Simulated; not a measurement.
## Starting-point dependence of the GW gap of BiOCl (P4/nmm)

One-shot GW is not self-consistent; how far does the start matter for BiOCl (P4/nmm)?

Calculated with an electronic-structure code; G0W0 on several functionals, plane waves, PAW.

Most raw output is cut from this account.

In doubt: masses and optical values from hybrid runs of this build are listed as unsure (step 4), which bears on the screening that GW takes from such a start.

### 1. The structure

It takes space group P4/nmm (No. 129, tetragonal). Conventional cell: a = 3.886 Å, b = 3.886 Å, c = 7.349 Å, α = 90.00°, β = 90.00°, γ = 90.00°. Bi has 4 O at 2.31 Å and 4 Cl at 3.06 Å nearest. Nearest to Cl lie 4 Bi at 3.06 Å. Nearest to O lie 4 Bi at 2.31 Å. Farther neighbours and most contacts between anions are not listed.

The cell and positions come from the Crystallography Open Database and are kept as given unless a step says otherwise. Spin-orbit coupling is left out unless a step names it. The default PAW set here is soft_2. Its files were made with PBE.

### 2. G0W0 on LDA

Now the one-shot GW correction: screening in the RPA, then the self-energy of the levels asked for.

This step: G0W0 on LDA, plane waves, PAW.

input.yaml reads:

```yaml
crystal:
  lattice:
    - [3.88551, 0.0, 0.0]
    - [0.0, 3.88551, 0.0]
    - [0.0, 0.0, 7.3489]
  atoms:
    - { symbol: Bi, position: [0.5, 0.0, 0.32904] }
    - { symbol: Bi, position: [0.0, 0.5, 0.67096] }
    - { symbol: Cl, position: [0.0, 0.5, 0.1472] }
    - { symbol: Cl, position: [0.5, 0.0, 0.8528] }
    - { symbol: O, position: [0.0, 0.0, 0.5] }
    - { symbol: O, position: [0.5, 0.5, 0.5] }
kpoints:
  mp_grid: { grid: [4, 4, 2] }
hamiltonian:
  xc: lda
scf:
  occupations: { method: fixed }
gw:
  n_empty_bands: 712
  ecut_chi: 200.0
  qp_bands: [v2, c2]
  qp_kpoints: band_edges
  screening: { model: contour_deformation }
```

Launch:

```sh
> dft run input.yaml --threads 3 --pin off --max-ram 64512MiB --backend cuda --events-out ev --progress --plain --runs-dir out --devices 1 --max-vram 24GiB  # rebuilt from the run's record
```

Elapsed: 18 s, on 1 × NVIDIA H100 80GB HBM3 (shared by 3 runs) with 3 threads of AMD EPYC 7R13 (Zen 3), shared host; peak memory 2.4 GiB; 33 s of CPU time.

Numbers from this step:

| Property | Result |
| --- | --- |
| bands summed | 740 |
| RPA ε∞ on this mesh (eigenvalues) | 5.282, 6.607, 6.607 |
| plane waves in the screening matrix | 741 |
| q-points in the mesh | 32 |
| G0W0 gap on the mesh | 3.766 eV |
| k of the valence top | 0, 0.25, -0.5 |
| k of the conduction bottom | 0, 0, -0.5 |
| starting gap on the mesh | 2.570 eV |
| Z at the valence top | 0.7502 |
| Z at the conduction bottom | 0.8110 |
| least direct G0W0 gap on the computed points | 3.943 eV |

The gap on the mesh goes from 2.57 eV to 3.77 eV, a correction of +1.20 eV, though a band edge has moved to another state.

### 3. G0W0 on PBE

One-shot GW remembers its start. Another functional's orbitals and levels show by how much.

This step: G0W0 on PBE, plane waves, PAW.

Edit input.yaml of step 2 so:

```diff
@@ -15,3 +15,3 @@
 hamiltonian:
-  xc: lda
+  xc: pbe
 scf:
```

Elapsed: 17 s, on 1 × NVIDIA H100 80GB HBM3 (shared by 3 runs) with 3 threads; peak memory 2.4 GiB; 33 s of CPU time.

Numbers from this step:

- bands summed: 740
- RPA ε∞ on this mesh (eigenvalues): 4.965, 6.246, 6.246
- plane waves in the screening matrix: 741
- q-points in the mesh: 32
- G0W0 gap on the mesh: 3.737 eV
- k of the valence top: 0, 0.25, -0.5
- k of the conduction bottom: 0, 0, -0.5
- starting gap on the mesh: 2.718 eV
- Z at the valence top: 0.7533
- Z at the conduction bottom: 0.8139
- least direct G0W0 gap on the computed points: 3.898 eV

Against the run with 4×4×2 mesh, 712 empty bands, screening to 200 eV on LDA, the gap moves by −0.03 eV, while the start moved by +0.15 eV.

### 4. G0W0 on HSE06

This step: G0W0 on HSE06, plane waves, PAW.

Edit input.yaml of step 3 so:

```diff
@@ -15,3 +15,3 @@
 hamiltonian:
-  xc: pbe
+  xc: hse06
 scf:
```

Elapsed: 64 s, on 1 × NVIDIA H100 80GB HBM3 (shared by 3 runs) with 3 threads; peak memory 2.6 GiB.

This step gave:

```
bands summed                                 : 740
RPA ε∞ on this mesh (eigenvalues)            : 4.070, 4.969, 4.969
plane waves in the screening matrix          : 741
G0W0 gap on the mesh                         : 4.275 eV
k of the valence top                         : 0, -0.5, 0
k of the conduction bottom                   : 0, 0, -0.5
starting gap on the mesh                     : 3.697 eV
least direct G0W0 gap on the computed points : 4.447 eV
```

Against the run with 4×4×2 mesh, 712 empty bands, screening to 200 eV on PBE, the gap moves by +0.54 eV, while the start moved by +0.98 eV.

### 5. The starts together

All on the 4×4×2 mesh with 712 empty bands and screening to 200 eV. Times are wall times on 1 × NVIDIA H100 80GB HBM3 (shared by 3 runs) with 3 threads of AMD EPYC 7R13 (Zen 3), shared host, good to a factor of about two.

| start | starting gap (eV) | shift (eV) | G0W0 gap (eV) | RPA ε∞ (harmonic mean) | Z (valence, conduction) | time |
| --- | --- | --- | --- | --- | --- | --- |
| LDA | 2.57 | +1.20 | 3.77 | 6.10 | 0.75, 0.81 | 18 s |
| PBE | 2.72 | +1.02 | 3.74 | 5.75 | 0.75, 0.81 | 17 s |
| HSE06 | 3.70 | +0.58 | 4.28 | 4.63 | 0.79, 0.84 | 64 s |

How the two edges are built up, in eV (the quasiparticle level is the starting level plus Σx plus Σc less Vxc):

| run | edge | start | Σx | Σc | Vxc | Z | QP |
| --- | --- | --- | --- | --- | --- | --- | --- |
| LDA | valence top | 7.42 | -22.85 | 2.64 | -19.65 | 0.75 | 6.86 |
| LDA | conduction bottom | 10.09 | -9.93 | -3.75 | -14.22 | 0.81 | 10.63 |
| PBE | valence top | 7.78 | -22.96 | 2.71 | -19.49 | 0.75 | 7.03 |
| PBE | conduction bottom | 10.57 | -9.79 | -3.68 | -13.66 | 0.81 | 10.77 |
| HSE06 | valence top | 7.12 | -22.09 | 2.06 | -19.60 | 0.79 | 6.68 |
| HSE06 | conduction bottom | 10.82 | -9.47 | -3.63 | -13.24 | 0.84 | 10.96 |

For a hybrid start, Vxc holds its share of exact exchange. Where G0W0 reorders the edges (LDA and PBE), the two states listed lie further apart at the start than the starting gap.

### 6. What came out

| Item | Value |
| --- | --- |
| G0W0@LDA | 3.77 eV (start 2.57 eV) |
| G0W0@PBE | 3.74 eV (start 2.72 eV) |
| G0W0@HSE06 | 4.28 eV (start 3.70 eV) |
| known limits | not at the basis limit; no spin-orbit coupling; coarse k mesh |

In words: The starting gaps span 1.13 eV and the G0W0 gaps 0.54 eV. Between LDA and HSE06, 0.51 eV of the 1.13 eV survives, 45 %. The order is not kept throughout: PBE starts 0.15 eV above LDA and ends 0.03 eV below it, so orbitals matter beside the gap. HSE06 screens less than LDA (ε∞ 4.63 against 6.10). Of the 0.51 eV by which its G0W0 gap is higher, the correlation part gives +0.70 eV, and exchange with the one-particle terms, which follow the orbitals, −0.19 eV. The smallest correction, +0.58 eV, is on HSE06, the start nearest to reproducing itself. Bands and cutoff are finite, so the gap is not at the basis limit. The miss can reach some tenths of an eV and take either sign; the mesh is an error of its own. The 4×4×2 mesh is coarse for this cell (its supercell is 15 Å along the shortest edge). The RPA ε∞ on it, from the LDA start, is 5.28 and 6.61; such meshes misread the long-range screening, most where the gap is narrow. Where an edge is built on 6p states of lead, bismuth or thallium, scalar-relativistic gaps usually stand too wide, by a few tenths to over one eV. The many-body steps are scalar-relativistic: spin-orbit coupling is not in them.

[Paths, hosts, dates, memory and timing lines, banners, echoed tables and standing remarks are left out of the program output.]

[Logs are printed without paths, hosts, clocks, repeated set-up lines and the standing remarks that a program may print on its own settings, such as how far it seeks lower states.]

[Runs of the session that timed out or met a known fault of the program may be left out.]

[Cells called generated may have been cut or substituted from an entry of the Crystallography Open Database or the Materials Project.]

[Hosts, paths, dates, database ids (printed as entryN), source tags and the programs' standing remarks are cut or masked in the printed files.]
